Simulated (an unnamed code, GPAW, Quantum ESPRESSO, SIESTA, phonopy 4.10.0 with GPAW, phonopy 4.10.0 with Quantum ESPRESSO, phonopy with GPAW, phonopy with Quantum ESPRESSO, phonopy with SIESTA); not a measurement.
# VSe2 (P-3m1): modes at Γ in several programs

Aim: the zone-centre modes of VSe2 (P-3m1) from the forces on displaced atoms, in more than one program.

Program: Quantum ESPRESSO 7.5. Level of theory: DFT LDA, scalar-relativistic, plane waves, JTH PAW pseudopotentials, collinear spin (first level). Results are calculated unless marked as measured.

The database entry behind the starting cell differs from later determinations by our own check (c about 0.5 % long), so it need not match the best structure at ambient conditions.

### Step 1. The starting structure

Symmetry: P-3m1, No. 164, trigonal system. Conventional cell: a = 3.355 Å, b = 3.355 Å, c = 6.134 Å, α = 90.00°, β = 90.00°, γ = 120.00°. Nearest to V lie 6 Se at 2.47 Å. Nearest to Se lie 3 V at 2.47 Å. Farther neighbours and most contacts between anions are not listed.

Coordinates:

```cif
data_structure
_symmetry_space_group_name_H-M 'P 1'
_symmetry_Int_Tables_number 1
_cell_length_a 3.3550
_cell_length_b 3.3550
_cell_length_c 6.1340
_cell_angle_alpha 90.000
_cell_angle_beta 90.000
_cell_angle_gamma 120.000
_cell_volume 59.79
loop_
_atom_site_label
_atom_site_type_symbol
_atom_site_fract_x
_atom_site_fract_y
_atom_site_fract_z
_atom_site_occupancy
V1 V 0.00000 0.00000 0.00000 1
Se2 Se 0.33333 0.66667 0.25000 1
Se3 Se 0.66667 0.33333 0.75000 1
```

### Step 2. A probe with smearing

A cheap run with smearing and empty bands tells whether the crystal has a gap and keeps its moments, which sets the smearing width and the k meshes later on.

This step: DFT LDA, scalar-relativistic, plane waves, PAW; PAW set soft_1 (unnamed code).

Contents of input.yaml:

```yaml
crystal:
  lattice:
    - [3.355, 0.0, 0.0]
    - [-1.6775, 2.9055152297, 0.0]
    - [0.0, 0.0, 6.134]
  atoms:
    - { symbol: V, position: [0.0, 0.0, 0.0], spin: 2.0 }
    - { symbol: Se, position: [0.3333333333, 0.6666666667, 0.25] }
    - { symbol: Se, position: [0.6666666667, 0.3333333333, 0.75] }
kpoints:
  mp_grid: { grid: [6, 6, 4] }
hamiltonian:
  xc: lda
  pseudopotentials: { kind: paw, paw: { folder: soft_1 }, xc_functional: pbe }
scf:
  occupations: { method: gaussian, width: 0.1 }
output:
  forces: true
  stress: true
  eigenvalues: true
  populations: true
magnetization:
  spin_polarized: true
```

Started as:

```bash
$ dft run input.yaml --threads 4 --pin off --max-ram 9216MiB --backend cpu --events-out ev --progress --plain --runs-dir out
```

Numbers of over 12 decimals in the logs are rounded to 6 here.

Log:

```text
Engine: dft, aarch64-unknown-linux-gnu
Pseudopotentials: kind: paw
Pseudopotential: V, paw, valence charge 13, recommended cutoff 420 eV (normal), soft_1/V.paw
Pseudopotential: Se, paw, valence charge 16, recommended cutoff 420 eV (normal), soft_1/Se.paw
Functional definition: SPW92
  exchange = slater_x
  correlation = pw_c
Crystal: 3 atoms, lattice volume = 59.794 Å³
Basis set: ecut = 420 eV, 1185 PW (Γ)
Bands: 29, of which v1, the nominal top of the filled ones, is band 23 counted from 1 (22 counted from 0)
Symmetry: 12 space group operations
Space group: P-3m1 (ITA 164), of the structure as read, at distance tolerance 3.9e-5 Å
Magnetic group: BNS 164.85 (UNI 1315), of the structure as read, at distance tolerance 3.9e-5 Å
k-points: 24 of 144
Non-local potential: V, projectors of the file, l = 0: 3, l = 1: 2, l = 2: 3, l = 3: 1
[...]
atom   3  Se     0.00000000    -0.00000000     0.05168334
  max |Σ_I F_I| component: 1.39e-17 eV/Å
--- Stress (GPa, compression-positive) ---
       -5.940538       0.000000      -0.000000
        0.000000      -5.940538       0.000000
       -0.000000       0.000000      -2.296053
  P = ⅓ Tr σ = -4.7257 GPa (-47.257 kbar)
--- Band table (eV; the first three rows and the last of 48) ---
  k-point 0 ↑: bands = [... 19 lower, 9.8312, 9.8312, 9.8431, 9.8473, 10.9895, 10.9895, 13.3478, 13.3478, ... 2 higher]
  k-point 1 ↑: bands = [... 19 lower, 8.3651, 9.8277, 9.8277, 10.4673, 10.9048, 10.9048, 13.4708, 13.4708, ... 2 higher]
  k-point 2 ↑: bands = [... 19 lower, 7.6514, 9.8243, 9.8243, 10.5888, 10.8255, 10.8255, 13.5901, 13.5901, ... 2 higher]
  k-point 23 ↓: bands = [... 19 lower, 6.5765, 7.6858, 7.6858, 11.0124, 11.0124, 11.0315, 13.2132, 13.2132, ... 2 higher]
--- Löwdin populations: 3 sites ---
  site symbol       q [e]    m [muB]
     0      V     12.3943     0.5359
     1     Se     16.2092    -0.0307
     2     Se     16.2092    -0.0307
  spilling = 0.004164 (of n_electrons = 45.000000)
[key lines of the parts left out:]
SCF converged after 13 iterations
Magnetization: 0.4794 μB (22.7397 up, 22.2603 down)
Free energy (F): -13629.127130 eV
Fermi energy:    10.198321 eV
```

The job ended after 2.3 s (4 threads of Arm Neoverse V1, shared host; peak memory 0.37 GiB).

Worked out from the results:

- site moments: 0.4405, -0.01670, -0.01670 μB
- pressure: -4.726 GPa
- volume per atom: 19.93 Å³
- gap on the k-mesh: 0 eV

No gap opens on this mesh, so smearing is kept; the start stands at -4.7 GPa.

### Step 3. Relaxing the cell, Quantum ESPRESSO LDA

A level has its own equilibrium cell, which is sought here; levels that aren't relaxed below take the first one's cell. Plane waves with collinear spin potentials: the basis doesn't move with the atoms and converges with the cutoff.

This step: DFT LDA, scalar-relativistic, plane waves, JTH PAW pseudopotentials, collinear spin (Quantum ESPRESSO 7.5).

Contents of relax.py:

```python
import os
import numpy as np
from ase.io import read, write
from ase.calculators.espresso import Espresso, EspressoProfile
from ase.constraints import FixSymmetry
from ase.optimize import BFGS
from ase.filters import FrechetCellFilter

moments = [0.53, 0.0, 0.0]
def calculator(label):
    return Espresso(profile=EspressoProfile(command='mpirun -n 4 pw.x -nk 4', pseudo_dir=os.path.abspath('pseudo')), directory=label,
                    pseudopotentials={'V': 'V.upf', 'Se': 'Se.upf'}, kpts=(15, 15, 8),
                    input_data=dict(ecutwfc=54.0, ecutrho=270.0, occupations='smearing', smearing='fd', degauss=0.00735, conv_thr=1e-10,
                                    mixing_beta=0.4, electron_maxstep=200, tprnfor=True, tstress=True, disk_io='none'))

atoms = read('POSCAR')
atoms.set_initial_magnetic_moments(moments)
atoms.set_constraint(FixSymmetry(atoms, symprec=1e-3))
atoms.calc = calculator('relax')
opt = BFGS(FrechetCellFilter(atoms), trajectory='relax.traj')
if not opt.run(fmax=0.002, steps=80):
    raise RuntimeError('relaxation not converged')
print('cell', atoms.cell.cellpar().round(4), 'volume per atom', round(atoms.get_volume() / len(atoms), 4))
```

Contents of POSCAR:

```
V  Se
 1.0000000000000000
     3.3550000000000000    0.0000000000000000    0.0000000000000000
    -1.6775000000000000    2.9055152297000002    0.0000000000000000
     0.0000000000000000    0.0000000000000000    6.1340000000000003
 V   Se 
   1   2
Direct
  0.0000000000000000  0.0000000000000000  0.0000000000000000
  0.3333333332999999  0.6666666666999999  0.2500000000000000
  0.6666666667000000  0.3333333333000000  0.7500000000000000
```

Started as:

```bash
$ python relax.py
```

Log:

```text
[banners, grids, parts of the stress and lines that vanish by symmetry left out]
[clock times left out]
Step          Energy          fmax
BFGS:    0    -7838.156947        0.702507
BFGS:    1    -7838.171113        0.600986
BFGS:    2    -7838.208208        0.433140
BFGS:    3    -7838.213918        0.379195
[...]
BFGS:   10    -7838.231800        0.016744
BFGS:   11    -7838.231838        0.000802
cell [  3.2604   3.2604   5.9274  90.      90.     120.    ] volume per atom 18.1891
```

The steps of the relaxation:

| step | energy less that of the first step (eV) | largest force (eV/Å) | volume (Å³) |
| --- | --- | --- | --- |
| 1 | 0.0000 | 0.0610 | 59.79 |
| 2 | -0.0142 | 0.0286 | 59.31 |
| 3 | -0.0513 | 0.4366 | 56.77 |
| 4 | -0.0570 | 0.3821 | 56.52 |
| 5 | -0.0698 | 0.0269 | 55.70 |
| 6 | -0.0699 | 0.0263 | 55.75 |
| 7 | -0.0706 | 0.0221 | 55.82 |
| 8 | -0.0717 | 0.0153 | 55.76 |
| 9 | -0.0734 | 0.0040 | 55.40 |
| 10 | -0.0745 | 0.0041 | 54.87 |
| 11 | -0.0749 | 0.0027 | 54.60 |
| 12 | -0.0749 | 0.0001 | 54.57 |

| conventional cell, symmetrised | before | after | change |
| --- | --- | --- | --- |
| a (Å) | 3.355 | 3.260 | -2.8 % |
| b (Å) | 3.355 | 3.260 | -2.8 % |
| c (Å) | 6.134 | 5.927 | -3.4 % |
| volume (Å³/atom) | 19.93 | 18.19 | -8.7 % |

The atoms that moved most (Å, as changes of fractional coordinates times the final cell):

| atom | dx | dy | dz | length |
| --- | --- | --- | --- | --- |
| Se2 | 0.000 | 0.000 | 0.073 | 0.073 |
| Se3 | 0.000 | 0.000 | -0.073 | 0.073 |

Final coordinates:

```cif
data_structure
_symmetry_space_group_name_H-M 'P 1'
_symmetry_Int_Tables_number 1
_cell_length_a 3.2604
_cell_length_b 3.2604
_cell_length_c 5.9274
_cell_angle_alpha 90.000
_cell_angle_beta 90.000
_cell_angle_gamma 120.000
_cell_volume 54.57
loop_
_atom_site_label
_atom_site_type_symbol
_atom_site_fract_x
_atom_site_fract_y
_atom_site_fract_z
_atom_site_occupancy
V1 V 0.00000 0.00000 0.00000 1
Se2 Se 0.33333 0.66667 0.26235 1
Se3 Se 0.66667 0.33333 0.73765 1
```

Numbers from this step:

| Property | Result |
| --- | --- |
| volume per atom | 18.19 Å³ |

The cutoff is raised for this step, since the stress converges more slowly than the forces and a low one would shrink the cell.

### Step 4. Displaced cells, Quantum ESPRESSO LDA (own cell)

At the zone centre all cells move alike, so single atoms of the unit cell are moved, by 0.02 Å along the few directions that symmetry leaves unlike.

Contents of forces.py:

```python
import os
import numpy as np
from ase.io import read, write
from ase.calculators.espresso import Espresso, EspressoProfile
from glob import glob

moments = [0.53, 0.0, 0.0]
def calculator(label):
    return Espresso(profile=EspressoProfile(command='mpirun -n 4 pw.x -nk 4', pseudo_dir=os.path.abspath('pseudo')), directory=label,
                    pseudopotentials={'V': 'V.upf', 'Se': 'Se.upf'}, kpts=(15, 15, 8),
                    input_data=dict(ecutwfc=40.0, ecutrho=200.0, occupations='smearing', smearing='fd', degauss=0.00735, conv_thr=1e-10,
                                    mixing_beta=0.4, electron_maxstep=200, tprnfor=True, tstress=False, disk_io='none'))

forces = []
for name in sorted(glob('POSCAR-*')):
    atoms = read(name, format='vasp')
    atoms.set_initial_magnetic_moments(np.repeat(moments, 1))
    atoms.calc = calculator(name.replace('POSCAR', 'disp'))
    forces.append(atoms.get_forces())
    print(name, 'energy', round(atoms.get_potential_energy(), 6), 'eV  largest force', round(float(abs(forces[-1]).max()), 5), 'eV/A', flush=True)
np.save('forces.npy', np.array(forces))
```

Contents of POSCAR:

```
V  Se
 1.0000000000000000
     3.2603930205993046    0.0000000000000000    0.0000000000000000
    -1.6301965102996523    2.8235831821604784    0.0000000000000000
     0.0000000000000000    0.0000000000000000    5.9273623000000004
 V   Se 
   1   2
Direct
  0.0000000000000000  0.0000000000000000  0.0000000000000000
  0.3333333333333334  0.6666666666666667  0.2623492000000000
  0.6666666666666666  0.3333333333333334  0.7376508000000001
```

Contents of displace.py:

```python
import phonopy
from phonopy.interface.calculator import read_crystal_structure, write_supercells_with_displacements

cell, info = read_crystal_structure('POSCAR', interface_mode='vasp')
cell.magnetic_moments = [0.53, 0.0, 0.0]
ph = phonopy.Phonopy(cell, supercell_matrix=[1, 1, 1], primitive_matrix='P')
ph.generate_displacements(distance=0.02)
write_supercells_with_displacements('vasp', ph.supercell, ph.supercells_with_displacements)
ph.save('phonopy_disp.yaml')
print(len(ph.supercells_with_displacements), 'displaced supercells of', len(ph.supercell), 'atoms')
```

Started as:

```bash
$ python displace.py
$ python forces.py
```

Log:

```text
POSCAR-001 energy -7838.227263 eV  largest force 0.31689 eV/A
POSCAR-002 energy -7838.228358 eV  largest force 0.20378 eV/A
POSCAR-003 energy -7838.228298 eV  largest force 0.21085 eV/A
```

The largest force components lie between 0.20 and 0.32 eV/Å. The forces are taken at 40 Ry, well under the cutoff of the relaxation, so they carry a larger basis error.

### Step 5. From forces to phonons, Quantum ESPRESSO LDA (own cell)

Forces over shifts give the constants, symmetry fills in the rest, and the drift of the forces is removed so that the acoustic modes vanish at Γ.

Contents of phonons.py:

```python
import numpy as np
import phonopy

ph = phonopy.load('phonopy_disp.yaml', produce_fc=False, is_nac=False)
f = np.load('forces.npy')
ph.forces = f - f.mean(axis=1, keepdims=True)
ph.produce_force_constants()
ph.symmetrize_force_constants()
ph.run_qpoints([[0, 0, 0]])
print('THz', np.round(ph.qpoints.frequencies[0], 3))
ph.set_irreps([0, 0, 0], degeneracy_tolerance=0.05)
ph.show_irreps()
```

Started as:

```bash
$ python phonons.py
```

Log:

```text
THz [ 0.     0.     0.     4.596  4.596  6.726  6.928  6.928 10.712]
RuntimeError: Magnetic space group is not supported.
```

Numbers from this step:

| Item | Value |
| --- | --- |
| highest optical zone-centre mode (no LO-TO term) | 357.3 cm⁻¹ |
| lowest optical zone-centre mode | 153.3 cm⁻¹ |

No LO-TO term; unit eigenvectors of the mass-weighted matrix. The modes at Γ (shares of kinetic energy by element, %):

| mode | frequency (cm⁻¹) | V % | Se % |
| --- | --- | --- | --- |
| 1 | 0.0 | 24 | 76 |
| 2 | 0.0 | 24 | 76 |
| 3 | 0.0 | 24 | 76 |
| 4 | 153.3 | 0 | 100 |
| 5 | 153.3 | 0 | 100 |
| 6 | 224.4 | 0 | 100 |
| 7 | 231.1 | 76 | 24 |
| 8 | 231.1 | 76 | 24 |
| 9 | 357.3 | 76 | 24 |

Displacements in mode 4 (153.3 cm⁻¹), the largest set to 1:
```
V1   0.00  0.00  0.00
Se2 -0.52  1.00  0.00
Se3  0.52 -1.00  0.00
```

Displacements in mode 8 (231.1 cm⁻¹), the largest set to 1:
```
V1   0.27  1.00  0.00
Se2 -0.09 -0.32  0.00
Se3 -0.09 -0.32  0.00
```

The lowest optical mode at Γ lies at 153 cm⁻¹.

### Step 6. The level's own cell, GPAW LDA

A level has its own equilibrium cell, which is sought here; levels that aren't relaxed below take the first one's cell. Plane waves don't move with the atoms and converge with the cutoff; the PAW setups add fixed atomic parts.

This step: DFT LDA, scalar-relativistic, plane waves, GPAW PAW setups, collinear spin (GPAW 26.7.0).

Contents of relax.py:

```python
import os
import numpy as np
from ase.io import read, write
from gpaw import GPAW, PW, FermiDirac
from ase.constraints import FixSymmetry
from ase.optimize import BFGS
from ase.filters import FrechetCellFilter

moments = [0.53, 0.0, 0.0]
def calculator(label):
    return GPAW(mode=PW(650), xc='LDA', kpts={'size': (15, 15, 8), 'gamma': True}, occupations=FermiDirac(0.1),
                convergence={'forces': 1e-4, 'density': 1e-7}, maxiter=200, txt=label + '.txt')

atoms = read('POSCAR')
atoms.set_initial_magnetic_moments(moments)
atoms.set_constraint(FixSymmetry(atoms, symprec=1e-3))
atoms.calc = calculator('relax')
opt = BFGS(FrechetCellFilter(atoms), trajectory='relax.traj')
if not opt.run(fmax=0.002, steps=80):
    raise RuntimeError('relaxation not converged')
print('cell', atoms.cell.cellpar().round(4), 'volume per atom', round(atoms.get_volume() / len(atoms), 4))
```

POSCAR is that of step 4.

Started as:

```bash
$ mpirun -n 4 gpaw python relax.py
```

Log:

```text
[clock times left out]
Step          Energy          fmax
BFGS:    0      -20.106254        0.009115
BFGS:    1      -20.106256        0.007873
BFGS:    2      -20.106262        0.004361
BFGS:    3      -20.106263        0.003426
BFGS:    4      -20.106263        0.000345
cell [  3.259    3.259    5.9273  90.      90.     120.    ] volume per atom 18.1737
cell [  3.259    3.259    5.9273  90.      90.     120.    ] volume per atom 18.1737
cell [  3.259    3.259    5.9273  90.      90.     120.    ] volume per atom 18.1737
cell [  3.259    3.259    5.9273  90.      90.     120.    ] volume per atom 18.1737
```

Little changed from the start: no atom moved by 0.005 Å and no cell edge by 0.1 %.

Numbers from this step:

| Quantity | Value |
| --- | --- |
| volume per atom | 18.17 Å³ |

Its volume is 0.1 % below that of the first level. The cutoff is raised for this step, since the stress converges more slowly than the forces and a low one would shrink the cell.

### Step 7. Forces on displaced atoms, GPAW LDA (own cell)

Contents of forces.py:

```python
import os
import numpy as np
from ase.io import read, write
from gpaw import GPAW, PW, FermiDirac
from glob import glob
from ase.parallel import parprint, world

moments = [0.53, 0.0, 0.0]
def calculator(label):
    return GPAW(mode=PW(600), xc='LDA', kpts={'size': (15, 15, 8), 'gamma': True}, occupations=FermiDirac(0.1),
                convergence={'forces': 1e-4, 'density': 1e-7}, maxiter=200, txt=label + '.txt')

forces = []
for name in sorted(glob('POSCAR-*')):
    atoms = read(name, format='vasp')
    atoms.set_initial_magnetic_moments(np.repeat(moments, 1))
    atoms.calc = calculator(name.replace('POSCAR', 'disp'))
    forces.append(atoms.get_forces())
    parprint(name, 'energy', round(atoms.get_potential_energy(), 6), 'eV  largest force', round(float(abs(forces[-1]).max()), 5), 'eV/A', flush=True)
if world.rank == 0:
    np.save('forces.npy', np.array(forces))
```

Contents of POSCAR:

```
V  Se
 1.0000000000000000
     3.2590354298878190    0.0000000000000000    0.0000000000000000
    -1.6295177149439095    2.8224074741163898    0.0000000000000000
     0.0000000000000000    0.0000000000000000    5.9272841999999999
 V   Se 
   1   2
Direct
  0.0000000000000000  0.0000000000000000  0.0000000000000000
  0.3333333333333333  0.6666666666666666  0.2624330000000000
  0.6666666666666666  0.3333333333333333  0.7375669999999999
```

displace.py is that of step 4.

Started as:

```bash
$ python displace.py
$ mpirun -n 4 gpaw python forces.py
```

Log:

```text
POSCAR-001 energy -20.067757 eV  largest force 0.31174 eV/A
POSCAR-002 energy -20.068725 eV  largest force 0.20202 eV/A
POSCAR-003 energy -20.068935 eV  largest force 0.20983 eV/A
```

Numbers from this step:

```yaml
net_force_left_over_by_displaced_cell: 0, 0, 0 eV/Å
```

The largest force components lie between 0.20 and 0.31 eV/Å.

### Step 8. From forces to phonons, GPAW LDA (own cell)

phonons.py is that of step 5.

Started as:

```bash
$ python phonons.py
```

Log:

```text
THz [-0.     0.     0.     4.575  4.575  6.723  6.801  6.801 10.625]
RuntimeError: Magnetic space group is not supported.
```

Numbers from this step:

- highest optical zone-centre mode (no LO-TO term): 354.4 cm⁻¹
- lowest optical zone-centre mode: 152.6 cm⁻¹

No LO-TO term; unit eigenvectors of the mass-weighted matrix. The modes at Γ (shares of kinetic energy by element, %):

| mode | frequency (cm⁻¹) | V % | Se % |
| --- | --- | --- | --- |
| 1 | 0.0 | 24 | 76 |
| 2 | 0.0 | 24 | 76 |
| 3 | 0.0 | 24 | 76 |
| 4 | 152.6 | 0 | 100 |
| 5 | 152.6 | 0 | 100 |
| 6 | 224.3 | 0 | 100 |
| 7 | 226.8 | 76 | 24 |
| 8 | 226.8 | 76 | 24 |
| 9 | 354.4 | 76 | 24 |

The highest optical mode goes from 357.3 cm⁻¹ in the first level to 354.4 cm⁻¹, in a cell 0.1 % smaller.

### Step 9. Side by side: Quantum ESPRESSO LDA JTH PAW 40 (own cell) and GPAW LDA 600 (own cell)

Modes are matched by rank at each shared wavevector, so modes of unlike symmetry can be paired where their order differs.

Worked out from the results:

```yaml
root_mean_square_difference: 2.76 cm⁻¹
largest_difference: 4.25 cm⁻¹
```

Mode numbers are those of the first run; the acoustic modes at Γ are left out. Frequencies side by side, by row:

| q (reciprocal lattice) | mode | Quantum ESPRESSO LDA JTH PAW 40 (own cell) (cm⁻¹) | GPAW LDA 600 (own cell) (cm⁻¹) |
| --- | --- | --- | --- |
| 0 0 0 | 4 | 153.3 | 152.6 |
| 0 0 0 | 5 | 153.3 | 152.6 |
| 0 0 0 | 6 | 224.4 | 224.3 |
| 0 0 0 | 7 | 231.1 | 226.8 |
| 0 0 0 | 8 | 231.1 | 226.8 |
| 0 0 0 | 9 | 357.3 | 354.4 |

The largest difference on the solved modes is 4.2 cm⁻¹, 1.2 % of the first level's highest frequency, between 231 and 227 cm⁻¹ as paired by rank.

(Part 1 of 2 ends here.)

[Host names and launcher messages were left out of these logs when they were recorded.]

[Logs are printed without paths, hosts, clocks, repeated set-up lines and the standing remarks that a program may print on its own settings, such as how far it seeks lower states.]

[Hosts, paths, dates, database ids (printed as entryN), source tags and the programs' standing remarks are cut or masked in the printed files.]
